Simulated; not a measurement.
# SiC (P6_3mc): Bi_C, q = −1, part 2 of 2

One charge state (−1) of a substitutional impurity in SiC (P6_3mc), run in a cell of 108 host atoms with 1 C taken out and 1 Bi put in.

Plane-wave PAW DFT, r2SCAN; relaxation and single points of a defect supercell at fixed charge in a uniform background.

So far: Starting point; Relaxing the atoms, r2SCAN.

### Step 3. Single point

Level of this step: plane-wave PAW DFT, r2SCAN; single point of a charged defect supercell on the structure relaxed with r2SCAN; PAW set soft_1.

The relaxed structure is kept and the sampling changed to a 2×2×2 shifted mesh. This run also reports how far each state near the gap is spread, and the spin density at the nuclei.

The sampling is now a 2×2×2 shifted mesh.

Input file qm1_M2.point/input.yaml:

```yaml
crystal:
  checkpoint: "../qm1_M2.relax.run"
  host: checkpoint
total_charge: -1
basis:
  ecutwfc: 500
  xc_grid: 2
hamiltonian:
  xc: r2scan
  pseudopotentials: { kind: paw, paw: { folder: soft_1 } }
kpoints:
  mp_grid: { grid: [2, 2, 2], shift: [0.5, 0.5, 0.5] }
magnetization:
  spin_polarized: true
  initial_magnetization: 2
  spin_locking: { lock_magnetization: hard }
scf:
  occupations: { method: fermi_dirac, width: 0.01 }
  max_iter: 80
output:
  forces: true
  eigenvalues: true
  charged_corrections:
    epsilon: [7.09, 7.09, 7.35]
    static_epsilon: [10.43, 10.43, 10.95]
    defect_position: [0.555556, 0.444444, 0.541528]
  eigenstates: { localisation: true }
  populations: true
  efg: {}
checkpoint:
  read: "../qm1_M2.relax.run"
  write: "../qm1_M2.point.run"
  compress: false
  write_wavefunctions: false
  write_every: 100000
```

Launch:

```bash
> dft run input.yaml --threads 8 --pin off --max-ram 15073MiB --backend cpu --events-out ev --progress --plain --runs-dir out
```

Numbers of over 12 decimals in the logs are rounded to 6 here.

What it wrote:

```text
[...]
crystal.checkpoint: the structure is that of <dir>, a `relax` run, at its step 7: its result, under r2scan at a charge of -1 e; 108 atoms read, 0 with a starting moment; crystal.structure_sha256 for this input is
Bi: output.efg is read without spin–orbit coupling, which moves field gradients at and beside such atoms by some per cent and up to a factor of two; PAW files take it under magnetization.noncollinear and magnetization.spin_orbit
[...]
Crystal: 108 atoms, lattice volume = 1116.095 Å³
Basis set: ecut = 500 eV, 28399 PW (Γ), exchange–correlation on 144×144×240 points (8 copies of the dense FFT grid, shifted against one another)
Bands: 331, of which v1, the nominal top of the filled ones, is band 222 counted from 1 (221 counted from 0)
Symmetry: 1 space group operations
[...]
k-points: 4 of 8 (time reversal used)
[...]
Stability of the state it starts from, as read at its close in the collinear treatment: not read, because the mixer in use, unlike msr1, does not test its closes by its own steps (another_mixer); its run was given moments
Starting moments: Σ|m| = 2 μB on 108 of 108 sites; this step starts from the density that it was given
[...]
SCF iter  11: F=-60270.540241 eV  HF=-60270.540241 eV  |F-HF|=4.17e-9  |Δ(HF+E_count)|=   5.01e-9  Δρ=7.73e-7 (↑7.73e-7 ↓7.16e-7)  dr2=2.30e-8  dr2_τ=5.83e-11  dr2_m=2.73e-10  M=2.000 μB ∫|m|=2.140 μB  ethr=1.17e-11  ⟨swp⟩=3.8  Hψ=6008  notcnv=0
SCF 1 converged in 11 iterations: F = -60270.540241 eV  dr2 = 2.30e-8
[...]
this state was not tested for a lower state beside it, because the mixer in use, unlike msr1, does not test its closes by its own steps (another_mixer; see scf.mixing.algorithm and scf.lower_state_search)
SCF converged after 11 iterations
Magnetization: 2.0000 μB (223.0000 up, 221.0000 down)
Absolute magnetization: 2.1453 μB (∫|ρ↑−ρ↓|, with the PAW one-centre terms)
[...]
Per-site moments (μB) at R_I (Å): [(0.00238023, 0.775347), (0.00395387, 0.767155), (0.00523936, 0.775256), [... 105 left out ...]
Free energy (F): -60270.540241 eV
[...]
Internal energy: -60270.540047 eV  (E = F + TS)
E sigma→0 (E₀):  -60270.540144 eV
Entropy (-TS):   -0.000194 eV (-0.002 meV/atom)
Fermi energy:    12.320983 (↑ 12.528236, ↓ 11.341090) eV
[...]
--- Forces (eV/Å), atoms counted from 1 ---
  atom   1  Si     0.02967913    -0.01240213     0.07558791
  atom   2  Si    -0.08777609     0.07612111     0.05189878
  [... 8 atoms left out ...]
  atom  11  C     -0.15404554    -0.09423905    -0.04541661
  [... 35 atoms left out ...]
  atom  47  C      0.00065560     0.06543879    -0.00030173
  [... 3 atoms left out ...]
  atom  51  Si     0.03788383    -0.01701693     0.03587181
  [... 1 atom left out ...]
  atom  53  Si     0.15419482     0.19971585    -0.02182780
  [... 5 atoms left out ...]
  atom  59  Bi     0.02978299    -0.00452490     0.01363273
  [... 11 atoms left out ...]
  atom  71  C     -0.08153362     0.05264071    -0.05168218
  [... 17 atoms left out ...]
  atom  89  Si     0.12772349    -0.08344565     0.04227367
  [... 5 atoms left out ...]
  atom  95  C     -0.05662398    -0.03025500    -0.02419449
  [... 5 atoms left out ...]
  atom 101  Si    -0.08409320    -0.24771443    -0.02771823
  [... 5 atoms left out ...]
  atom 107  C      0.01155353     0.19919662    -0.05211479
  [... 1 atom left out ...]
  max |Σ_I F_I| component: 3.28e-2 eV/Å
--- PAW observables at the nuclei: V_zz in 10²¹ V/m², potentials from the cell's mean, atoms counted from 1 ---
  [... 20 lines on atoms farther from the defect left out ...]
  atom  11  C  V_zz =    -1.349893   η = 0.7891   by run symmetry: allowed
            electrostatic potential = -418.977551 V   contact ρ = 865.649866 e/Å³   contact ρ_s (e/Å³): all electrons +0.160706, valence +0.149496
  [... 70 lines on atoms farther from the defect left out ...]
  atom  47  C  V_zz =    -1.224847   η = 0.6844   by run symmetry: allowed
[...]
atom  51  Si V_zz =    +1.948394   η = 0.0229   by run symmetry: allowed
[...]
atom  53  Si V_zz =    +1.356181   η = 0.1637   by run symmetry: allowed
[...]
atom  59  Bi V_zz =    +1.744556   η = 0.3769   by run symmetry: allowed
[...]
atom  71  C  V_zz =    -1.299111   η = 0.7045   by run symmetry: allowed
[...]
atom  89  Si V_zz =    +1.004401   η = 0.2850   by run symmetry: allowed
[...]
atom  95  C  V_zz =    -1.228214   η = 0.7119   by run symmetry: allowed
[...]
atom 101  Si V_zz =    +1.306205   η = 0.1473   by run symmetry: allowed
[...]
atom 107  C  V_zz =    -1.353860   η = 0.7954   by run symmetry: allowed
[...]
F Makov-Payne    = n/a  (the rows are of the electrons' constant alone; dft place-levels tells what screens the charge)
[...]
--- Band table (eV; the first three rows and the last of 8) ---
[...]
[... further k-points left out ...]
--- Löwdin populations: 108 sites ---
  site symbol       q [e]    m [muB]
     0     Si      2.9415     0.0107
     1     Si      2.9418     0.0169
  [... 8 atoms left out ...]
    10      C      4.9824     0.0064
  [... 35 atoms left out ...]
    46      C      4.9832     0.0108
  [... 3 atoms left out ...]
    50     Si      3.1843     0.0931
  [... 1 atom left out ...]
    52     Si      3.2011     0.0742
  [... 5 atoms left out ...]
    58     Bi     14.7200     0.0050
  [... 11 atoms left out ...]
    70      C      4.9832     0.0128
  [... 17 atoms left out ...]
    88     Si      3.2050     0.0645
  [... 5 atoms left out ...]
    94      C      4.9833     0.0107
  [... 5 atoms left out ...]
   100     Si      3.2030     0.0775
  [... 5 atoms left out ...]
   106      C      4.9822     0.0066
  [... 1 atom left out ...]
  spilling = 0.010770 (of n_electrons = 444.000000)
```

Run time: 3.9 min. Hardware: 8 threads of Arm Neoverse V2, shared host; peak memory 11 GiB; 31 min of CPU time.

Under r2SCAN at a 2×2×2 shifted mesh the largest force component on this structure is 0.25 eV/Å, so it isn't at rest in these settings.

From eigenstates.tsv, first k-point; energies on the run's zero. The participation number counts the atoms that a state is spread over, of 108; bands count from 0.

```csv
spin,band,energy (eV),occupation,participation,largest share on,share
down,215,9.130,1.00,67.0,C12,0.03
down,216,9.211,1.00,64.4,C72,0.04
down,217,9.328,1.00,70.8,C24,0.03
down,218,9.642,1.00,19.1,Bi59,0.17
down,219,9.915,1.00,16.3,Bi59,0.18
down,220,10.165,1.00,12.4,Bi59,0.21
down,221,12.249,0.00,57.5,Si51,0.05
down,222,12.571,0.00,95.5,Si88,0.02
down,223,12.773,0.00,71.3,Si76,0.03
down,224,12.891,0.00,94.3,Si75,0.02
down,225,13.093,0.00,97.1,Si75,0.02
up,217,9.314,1.00,70.6,C24,0.03
up,218,9.614,1.00,20.1,Bi59,0.16
up,219,9.893,1.00,16.8,Bi59,0.18
up,220,10.134,1.00,12.8,Bi59,0.20
up,221,11.933,1.00,48.4,Si51,0.06
up,222,12.468,1.00,95.4,Si88,0.02
up,223,12.685,0.00,71.0,Si64,0.03
up,224,12.781,0.00,95.7,Si75,0.02
up,225,12.989,0.00,89.2,Si101,0.03
up,226,13.244,0.00,38.0,Si51,0.10
up,227,13.392,0.00,69.6,Si89,0.05
```

Under r2SCAN at the first k-point of a 2×2×2 shifted mesh, the highest filled state is spin up, spread over 95 of 108 atoms, and the lowest empty one, 0.22 eV below it, is spin down, spread over 58 of 108 atoms.

Valence electrons by atom (Löwdin), nearest atoms first, with the excess over far atoms of the same element, which can also hold differences between inequivalent host sites (the log counts sites from 0):

```csv
atom,distance from the centre (Å),electrons,excess
Bi59,0.06,14.720,-
Si89,2.30,3.205,0.255
Si53,2.35,3.201,0.251
Si101,2.35,3.203,0.253
Si51,2.40,3.184,0.234
C95,3.13,4.983,-0.005
C47,3.13,4.983,-0.005
C107,3.14,4.982,-0.006
```

The atoms' spheres hold 0.43 of the 2 μB, none over 0.02 μB.

Isotropic hyperfine couplings from the contact spin densities (Fermi contact term with core polarisation, no dipolar part), the largest:

```csv
atom,isotope,distance from the centre (Å),contact spin density (e/Å³),A (MHz)
Bi59,209Bi,0.06,16.9,915.4
Si50,29Si,3.16,0.409,-26.9
C71,13C,3.15,0.277,23.1
Si51,29Si,2.40,0.345,-22.7
C23,13C,3.15,0.270,22.5
C47,13C,3.13,0.212,17.7
C95,13C,3.13,0.211,17.6
C81,13C,4.36,0.211,17.6
C105,13C,4.36,0.211,17.5
C9,13C,4.35,0.206,17.2
```

From the caveats of place-levels on the r2SCAN run of this state at a 2×2×2 shifted mesh, each cut to its opening words:

- charge −1 (2 μB): it parts from the run at its places by a charge that spreads by about 3.7 Å along one vector (1.4 Å or more is wide), by its potential at epsilon [7.09, 7.09, [...]
- charge −1 (2 μB): its alignment with the host at atomic sites is doubtful: the mean over the far sites moves by -0.1394 eV from their farther parts to their nearer, more than [...]
- charge −1 (2 μB): the host's ions (past the first shell or, of a walk that freed a part, those that it held) aren't shown at rest: they stand up to 0.121 Å off their sites, 4.36 [...]
- charge −1 (2 μB): its sublattices stand up to 0.0538 Å off the host's, which by the two runs' forces adds about +0.02 eV to its energy against the host's, and moves the band [...]
- charge −1 (2 μB): its moments are held at its close (magnetization.spin_locking), by a field of 0.151 eV a Bohr magneton, and its energy and levels are of the state that this [...]
- charge −1 (2 μB): flagged: stability check not made

### Step 4. Outcome

| Quantity | Value |
| --- | --- |
| charge | −1 |
| total moment | 2.00 μB, locked in the input |
| energy over the lowest state of this charge, uncorrected | 0.22 eV |
| energy gained in the first finished relaxation of this state as set up | 19.30 eV, from the randomly displaced start |
| largest displacement from the ideal sites | 0.51 Å |
| neighbours of Bi59 | Si 2.35, Si 2.35, Si 2.35, Si 2.36, C 3.12, C 3.12, C 3.14, C 3.14, C 3.14, C 3.16, C 3.16, C 3.17, C 3.18 Å |
| move of Bi59 off its site | 0.06 Å |
| highest filled state at the first k-point | spin up, spread over 95 of 108 atoms |
| lowest empty state at the first k-point | 0.22 eV below it, spin down, spread over 58 of 108 atoms |

At charge −1 the cell relaxes by 19.30 eV from its start (a figure that depends in part on that start) in its first finished relaxation; after the last one (r2SCAN) atoms stand up to 0.51 Å from the ideal sites; at the first k-point the highest filled state is spread over 95 of 108 atoms and the lowest empty one lies 0.22 eV below it. place-levels (r2SCAN) holds charge −1 at 0 μB (lowest) and 2 μB (0.16 eV over the lowest), and puts (0/−1) at 2.50 eV (with band filling) above the valence top, with a gap of 2.37 eV. Another run of this charge, with another spin or start, lies 0.22 eV lower under r2SCAN at a 2×2×2 shifted mesh, so this is not the ground state. The energy fell by 19.296 eV from the randomly displaced start; against the sites as typed, Si51 ends farthest off, by 0.51 Å. Under r2SCAN the spin or a carrier reads as spread out; as far as it is, those hyperfine couplings shrink as the cell grows and aren't those of a centre alone. Limits: r2SCAN makes the gap too small and tends to spread out bound carriers; spin–orbit coupling, which can matter with heavy atoms, is left out; force components of up to 0.25 eV/Å remain in a run at the final settings.

[Logs are printed without paths, hosts, clocks, repeated set-up lines and the standing remarks that a program may print on its own settings, such as how far it seeks lower states.]

[Hosts, paths, dates, database ids (printed as entryN), source tags and the programs' standing remarks are cut or masked in the printed files.]

[A defect's name tells the site on which it was built; relaxed atoms can leave that site.]

[For some hosts the program warned that the k-mesh of the response run may be too coarse for force constants and the static dielectric constant; such warnings are not shown here.]
